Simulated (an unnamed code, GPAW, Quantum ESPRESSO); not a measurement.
# Bands by layer and vacuum level of the (100) face of bcc Be (8-atom slab), part 2 of 8

Wanted: the bands by layer, the work function or ionisation potential, and valence spectra of the (100) face of bcc Be (8-atom slab).

unnamed code, Quantum ESPRESSO 7.5 and GPAW 26.7.0; DFT, PBEsol, plane-wave PAW, default files, scalar-relativistic (the session's first sound run).

So far, work function, upper face (eV): step 2 (relaxing the atoms) 3.35.

## Step 3: Bands by layer (continued)

A(k,E), middle over k along the path and E. Zero: Fermi level.

Values in eV⁻¹, 12 rows by 16 columns, each cell a mean:
```
0.35 0.24 0.15 0.14 0.20 0.20 0.24 0.22 0.12 0.28 0.49 0.79 0.51 0.09 1.20 0.13
1.89 0.47 0.77 0.60 0.52 0.06 0.01 0.01 0.13 0.10 0.05 0.03 0.15 0.35 0.58 2.46
0.92 0.84 0.23 0.34 0.26 0.17 0.15 0.20 0.20 0.14 0.20 0.20 0.13 0.02 0.02 0.43
0.29 0.22 0.44 0.30 0.28 0.01 0.01 0.01 0.22 0.01 0.01 0.01 0.01 0.01 0.03 0.62
0.16 0.38 0.28 0.45 0.15 0.23 0.10 0.19 0.31 0.09 0.00 0.00 0.00 0.01 0.38 0.06
0.68 0.35 0.34 0.47 0.05 0.03 0.14 0.08 0.04 0.24 0.01 0.00 0.01 0.14 0.25 0.73
0.17 0.32 0.50 0.07 0.24 0.06 0.01 0.02 0.21 0.45 0.03 0.01 0.04 0.27 0.50 0.11
0.30 0.68 0.34 0.17 0.02 0.21 0.27 0.25 0.10 0.27 0.30 0.25 0.28 0.32 0.43 0.33
1.12 0.37 0.20 0.07 0.16 0.01 0.01 0.01 0.05 0.37 0.39 0.06 0.30 0.75 0.45 1.19
0.19 0.30 0.17 0.21 0.10 0.23 0.12 0.20 0.20 0.05 0.83 0.94 0.70 0.45 0.99 0.05
0.01 0.29 0.26 0.16 0.11 0.02 0.11 0.04 0.02 0.31 0.40 0.42 0.67 1.17 0.07 0.01
0.00 0.20 0.29 0.21 0.27 0.14 0.00 0.04 0.31 0.13 0.22 1.20 0.98 0.05 0.01 0.00
```
Columns: k along the path (Å⁻¹) from 0 to 4.28; rows upwards: E (eV) from -7.7 to 2.13.

Peaks of A(k,E) at the labelled points: for each region the eleven nearest the zero at most, each over 6 % of that point's highest, and the highest may be left out; weight and spread sum the levels within three half widths or 0.3 eV, so near peaks share levels. Peaks of the spectral function, the first 40 of 53 rows:

```
point  weight on  E (eV)  A (1/eV)  weight near the peak  rms spread of levels (eV)
    M      total   -4.78     12.68                     2                          0
    M      total   -3.88     12.45                     2                          0
    M      total   -2.36     12.58                     2                          0
    M      total   -0.28     12.87                     2                          0
    M      total    0.54     17.03                     6                      0.072
    M      total    0.62     18.94                     6                      0.072
    M      total     0.7     16.63                     6                      0.072
    M        top   -4.78     3.016                 0.474                          0
    M        top   -3.88     5.442                 0.876                          0
    M        top   -2.36     4.208                 0.669                          0
    M        top   -0.28      4.46                 0.694                          0
    M        top    0.54     5.741                  1.73                      0.071
    M        top    0.62     5.394                  1.73                      0.071
    M        top     0.7     4.139                  1.73                      0.071
    M     middle   -4.78     6.638                  1.05                          0
    M     middle   -3.88     1.564                 0.248                          0
    M     middle   -2.36     4.164                 0.662                          0
    M     middle   -0.28     3.937                  0.61                          0
    M     middle    0.62     8.141                 2.537                      0.069
    M     middle    0.72     8.358                 2.537                      0.069
    Γ      total   -6.12     6.177                     1                          0
    Γ      total   -4.06     6.264                     1                          0
    Γ      total      -2     6.143                     1                          0
    Γ      total     0.1     6.373                     1                          0
    Γ      total    2.12     6.267                     1                          0
    Γ        top   -6.12     2.482                 0.402                          0
    Γ        top   -4.06     2.384                 0.381                          0
    Γ        top      -2     2.426                 0.395                          0
    Γ        top     0.1     2.725                 0.428                          0
    Γ        top    2.12     2.049                 0.327                          0
    Γ     middle   -6.12     1.212                 0.196                          0
    Γ     middle   -4.06     1.494                 0.239                          0
    Γ     middle      -2     1.282                 0.209                          0
    Γ     middle     0.1     0.894                  0.14                          0
    Γ     middle    2.12     1.611                 0.258                          0
    X      total   -7.38      12.6                     2                          0
    X      total   -6.74     12.38                     2                          0
    X      total   -5.76     12.55                     2                          0
    X      total   -4.32      12.4                     2                          0
    X      total    0.36     12.64                     2                          0
```

The DOS has structure finer than the step of the table below, so its rows give means over 0.5 eV, whole bins alone (the curve runs from -13.6 to 1.98 eV). Peaks (eV: height): total -7.33: 1.83, -6.62: 2.06, -5.33: 2.90, -4.53: 2.58, -3.73: 2.82, -1.73: 1.74, 0.57: 4.77; Be 2s -9.53: 1.50, -7.33: 1.66, -6.62: 1.71, -5.92: 1.79, -5.33: 2.00, -4.53: 1.33, 0.47: 2.48; Be 2p* -5.33: 0.901, -4.53: 1.25, -3.62: 1.65, -3.02: 1.43, -1.73: 1.32, -0.82: 0.733, 0.57: 2.30.

* holds the states left over by the projection beside any projected weight of its own. Table of DOS by E, zero at the Fermi level; means over each step; values in states/eV/cell:

```
E (eV)   total   Be 2s   Be 2p*
 -12.5       0       0        0
 -12.0  0.0621  0.0615   6.0e-4
 -11.5   0.345   0.341  0.00398
 -11.0   0.580   0.571  0.00893
 -10.5   0.711   0.697   0.0142
 -10.0   0.707   0.689   0.0177
  -9.5    1.21    1.17   0.0384
  -9.0    1.00   0.959   0.0440
  -8.5    1.13    1.07   0.0620
  -8.0    1.26    1.17   0.0851
  -7.5    1.64    1.49    0.150
  -7.0    1.32    1.17    0.158
  -6.5    1.65    1.36    0.286
  -6.0    1.83    1.46    0.379
  -5.5    2.22    1.53    0.684
  -5.0    1.79    1.05    0.736
  -4.5    2.10    1.08     1.02
  -4.0    2.50    1.10     1.40
  -3.5    2.44   0.977     1.47
  -3.0    1.78   0.536     1.24
  -2.5    1.79   0.490     1.30
  -2.0    1.29   0.326    0.960
  -1.5    1.13   0.227    0.901
  -1.0   0.655   0.110    0.545
  -0.5   0.460  0.0589    0.401
   0.0    1.39   0.535    0.859
   0.5    4.10    2.14     1.96
   1.0    3.16    1.19     1.96
   1.5    1.13   0.293    0.837
```

This run's widths, added to any smearing of the DOS itself: Gaussian 0.6 eV, Lorentzian 0.05 eV plus 0.08 an eV of depth. Intensity against binding energy, zero at the Fermi level; values in % of the maximum within 13 eV:

```
binding energy (eV)  21.2 eV  150 eV  1253.6 eV  1486.7 eV  5414.7 eV
                 -1     1.64    1.38       1.34       1.34       1.34
                  0     15.0    6.27       5.00       4.97       4.87
                  1     28.1    13.5       11.7       11.7       11.6
                  2     55.2    32.0       28.6       28.6       28.3
                  3     77.8    53.5       49.3       49.2       48.9
                  4     99.3    81.7       78.1       78.1       77.8
                  5     90.2    88.4       86.4       86.4       86.2
                  6     86.9    96.5       97.5       97.5       97.5
                  7     74.9    88.1       90.9       90.9       91.1
                  8     65.2    79.1       82.5       82.6       82.8
                  9     53.4    65.7       69.3       69.4       69.7
                 10     40.3    50.4       53.8       53.9       54.2
                 11     22.5    32.6       35.3       35.3       35.6
                 12        -    12.7       13.8       13.8       13.9
                 13        -    4.38       4.70       4.71       4.74
```

Maxima picked by a test of local sharpness, so broad peaks and shoulders can be missing; peaks within 0.45 eV of a curve's cut are left out. Valence peaks, by row:

```
photon energy (eV)  binding energy (eV)  height (% of the maximum within 13 eV)  main shell  its share (%)
              21.2                 5.45                                    94.3       Be 2s          78.67
              21.2                 3.85                                     100       Be 2s          57.68
               150                 5.65                                     100       Be 2s          97.85
              1254                  5.7                                     100       Be 2s          99.77
              1487                  5.7                                     100       Be 2s          99.81
              5415                  5.7                                     100       Be 2s          99.95
```

The planar mean, electrostatic potential oscillates, so the rows of the table below give means over windows of 1.31 Å about each position, cut where the curve ends. Its maxima inside the range that stand out by 2 % of the span (Å: eV): 7.1: -6.66, 8.4: -6.02, 9.6: -6.14, 10.9: -5.97, 12.2: -6.14, 13.4: -6.02, 14.7: -6.66. Its minima: 6.5: -9.72, 7.7: -9.89, 9.0: -10.1, 10.3: -10.0, 11.5: -10.0, 12.8: -10.1, 14.1: -9.89, 15.2: -9.72.

From the Fermi level. Planar mean, electrostatic potential against z; means over each step:

```
z (Å)  planar mean, electrostatic potential (eV)
 0.66                                       3.31
 1.97                                       3.31
 3.28                                       3.30
 4.58                                       2.96
 5.90                                      -2.80
 7.21                                      -8.47
 8.52                                      -8.18
 9.82                                      -8.21
11.13                                      -8.15
12.45                                      -8.17
13.76                                      -8.08
15.06                                      -7.77
16.38                                      0.969
17.69                                       3.20
19.00                                       3.31
20.31                                       3.31
21.62                                       3.31
```

Sums over each group's atoms; left-over states aren't shared out by site. Site centres, by row:

```
       group  element  shell  occupied states  centre of occupied part (eV)  centre up to the window's top (eV)
     layer 1       Be     2s            1.146                        -5.666                              -3.888
     layer 2       Be     2s            1.289                        -6.772                              -5.718
     layer 3       Be     2s            1.253                        -6.967                              -5.601
      middle       Be     2s            2.496                        -6.972                              -5.771
other layers       Be     2s            3.688                        -6.495                              -5.044
```

Broadened DOS, unweighted empty DOS against E, zero at the Fermi level:

```
E (eV)  broadened DOS, unweighted empty DOS (states/eV/cell)
-0.925                                                1.9e-4
-0.825                                                8.5e-4
-0.725                                               0.00324
-0.625                                                0.0108
-0.525                                                0.0316
-0.425                                                0.0815
-0.325                                                 0.186
-0.225                                                 0.376
-0.125                                                 0.682
-0.025                                                  1.11
 0.075                                                  1.65
 0.175                                                  2.25
 0.275                                                  2.82
 0.375                                                  3.30
 0.475                                                  3.65
 0.575                                                  3.82
 0.675                                                  3.83
 0.775                                                  3.70
 0.875                                                  3.46
 0.975                                                  3.13
 1.075                                                  2.75
 1.175                                                  2.35
 1.275                                                  1.98
 1.375                                                  1.70
```

The spectra weight each projected shell by its atomic cross section (Dirac–Hartree–Slater) and angular factor, for unpolarised light with the analyser at 90° from the beam. Broadening, on top of any smearing of the DOS itself: a Gaussian of 0.6 eV and a Lorentzian of 0.05 eV plus 0.08 times the binding energy (full widths), Fermi edge at 77 K. Each atom is damped by exp[−depth/(λ cos θ)], θ = 45° from the normal, λ from the universal curve. Curves are cut 10 eV under the photon energy, above any shell that the free atom's threshold puts out of reach, or at the lower edge of the window: 11.2 eV at 21.2 eV, 13.7 eV at 150 eV, 13.7 eV at 1253.6 eV, 13.7 eV at 1486.7 eV and 13.7 eV at 5414.7 eV. A star in tables and legends marks shells that hold the states left over by the projection (38.3 % of the filled ones), a stand-in for orbitals that the files don't project on. Dipole terms alone, which is rough above 3 keV; no background, satellites or final-state effects.

Share of each shell in the spectrum's area (%), by photon energy:

```
 shell  21.2 eV  150 eV  1253.6 eV  1486.7 eV  5414.7 eV
 Be 2s     72.6    96.6       99.6       99.7       99.9
Be 2p*     27.4     3.4        0.4        0.3        0.1
```

Cross sections used, in Mb an electron:

```
 shell  21.2 eV  150 eV  1253.6 eV  1486.7 eV  5414.7 eV
 Be 2s     0.70   0.021     7.6e-5     4.6e-5     8.1e-7
Be 2p*     0.45  0.0015     6.6e-7     3.4e-7     1.7e-9
```

Regions along c: top from 12.4 to 19.2 Å, middle from 9.3 to 12.4 Å.

States with weight above 0.08 nearest the zero at M of the zone, within the window kept, -7.9 to 2.2 eV (levels that the program groups as degenerate share a row):

```
E (eV)  weight, total  weight, top  weight, middle
 -4.78           2.00         0.47            1.05
 -3.87           2.00         0.88            0.25
 -2.37           2.00         0.67            0.66
 -0.28           2.00         0.69            0.61
  0.54           2.00         0.72            0.56
  0.62           2.00         0.55            0.90
  0.72           2.00         0.46            1.08
```

States with weight above 0.08 nearest the zero at Γ of the zone, within the window kept, -7.9 to 2.2 eV (levels that the program groups as degenerate share a row):

```
E (eV)  weight, total  weight, top  weight, middle
 -6.11           1.00         0.40            0.20
 -4.07           1.00         0.38            0.24
 -2.01           1.00         0.40            0.21
  0.10           1.00         0.43            0.14
  2.11           1.00         0.33            0.26
```

States with weight above 0.08 nearest the zero at X of the zone, within the window kept, -7.9 to 2.2 eV (levels that the program groups as degenerate share a row):

```
E (eV)  weight, total  weight, top  weight, middle
 -7.39           2.00         0.45            1.09
 -6.73           2.00         0.86            0.29
 -5.77           2.00         0.55            0.91
 -4.31           2.00         0.88            0.25
  0.35           2.00         0.91            0.18
  2.07           2.00         0.56            0.87
```

The largest force component on a free atom is 0.057 eV/Å, a little over the usual target of 0.03 eV/Å. The work function differs by 0.04 eV from that of the relaxation's coarser mesh, a measure of the mesh error. At the Fermi level the DOS is 0.86 states/eV a cell.

Measured cost: 3.8 s on 8 threads of Arm Neoverse N1, shared host (unnamed code, SCF, states at listed k-points, fields at the nuclei and DOS, PBEsol, Be, 8 atoms, k-mesh 14×14×1, cutoff 420 eV).

(Continued in part 3 of 8.)

[Logs are printed without paths, hosts, clocks, repeated set-up lines and the standing remarks that a program may print on its own settings, such as how far it seeks lower states.]

[Hosts, paths, dates, database ids (printed as entryN), source tags and the programs' standing remarks are cut or masked in the printed files.]

[Maps of the electrostatic potential energy from the unnamed code leave out the sawtooth potential of an applied field or a dipole correction, so their vacuum need not be flat; work functions include it.]
